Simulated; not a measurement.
# Calculated records

```json
{"subject": "Dielectric function and optical constants of FeS2 (Marcasite)", "lattice_ang": [[4.44, 0.0, 0.0], [0.0, 5.39, 0.0], [0.0, 0.0, 3.37]], "atoms": [["Fe", 0.5, 0.5, 0.5], ["Fe", 0.0, 0.0, 0.0], ["S", 0.703, 0.125, 0.5], ["S", 0.797, 0.625, 0.0], ["S", 0.297, 0.875, 0.5], ["S", 0.203, 0.375, 0.0]], "method": "DFT, PBE, plane-wave PAW, default files, scalar-relativistic, independent-particle optical response without local fields", "program": "unnamed code", "settings": "response mesh 6×4×6, line width 0.15 eV, cutoff 420 eV, Fermi-Dirac occupations, smearing width 0.05 eV", "cost": "1 run, 35 s in all on 4 threads of Intel Xeon Platinum 8488C (Sapphire Rapids), shared host (the runs of this entry)", "notes": "The database entry behind the starting cell differs from later determinations by our own check (an axis about 0.6 % short against later determinations). This run has no spin polarisation, although Fe can carry a moment. Excitons and phonon-assisted transitions are missing, and so are local fields; PBE gaps are as a rule too small, which pulls the onset down and ε∞ up. Distinct maxima of Im ε, read by a parabola through the highest points, lie at 1.36 eV (16), 2.66 eV (28), 3.83 eV (18) and 5.27 eV (13) for E ∥ x. The run has no spin polarisation; magnetic order or correlation, untested here, could change the spectrum.", "results": {"electronic_dielectric_constant_eps_infinity_mean_over_x_y_and_z_by_symmetry_where_fewer_were_run_independent_particles": "20.6", "absorption_onset_first_axis_alpha_over_1e4_cm_minus1_or_the_direct_gap_if_that_lies_higher": "1.20 eV", "main_peak_of_im_epsilon_first_axis": "2.66 eV", "photocurrent_from_vertical_transitions_in_a_film_500_nm_thick_on_a_perfect_mirror_two_passes_am1p5g_no_front_reflection_all_carriers_collected": "39.9 mA/cm²"}}
```

[Logs are printed without paths, hosts, clocks, repeated set-up lines and the standing remarks that a program may print on its own settings, such as how far it seeks lower states.]

[Hosts, paths, dates, database ids (printed as entryN), source tags and the programs' standing remarks are cut or masked in the printed files.]
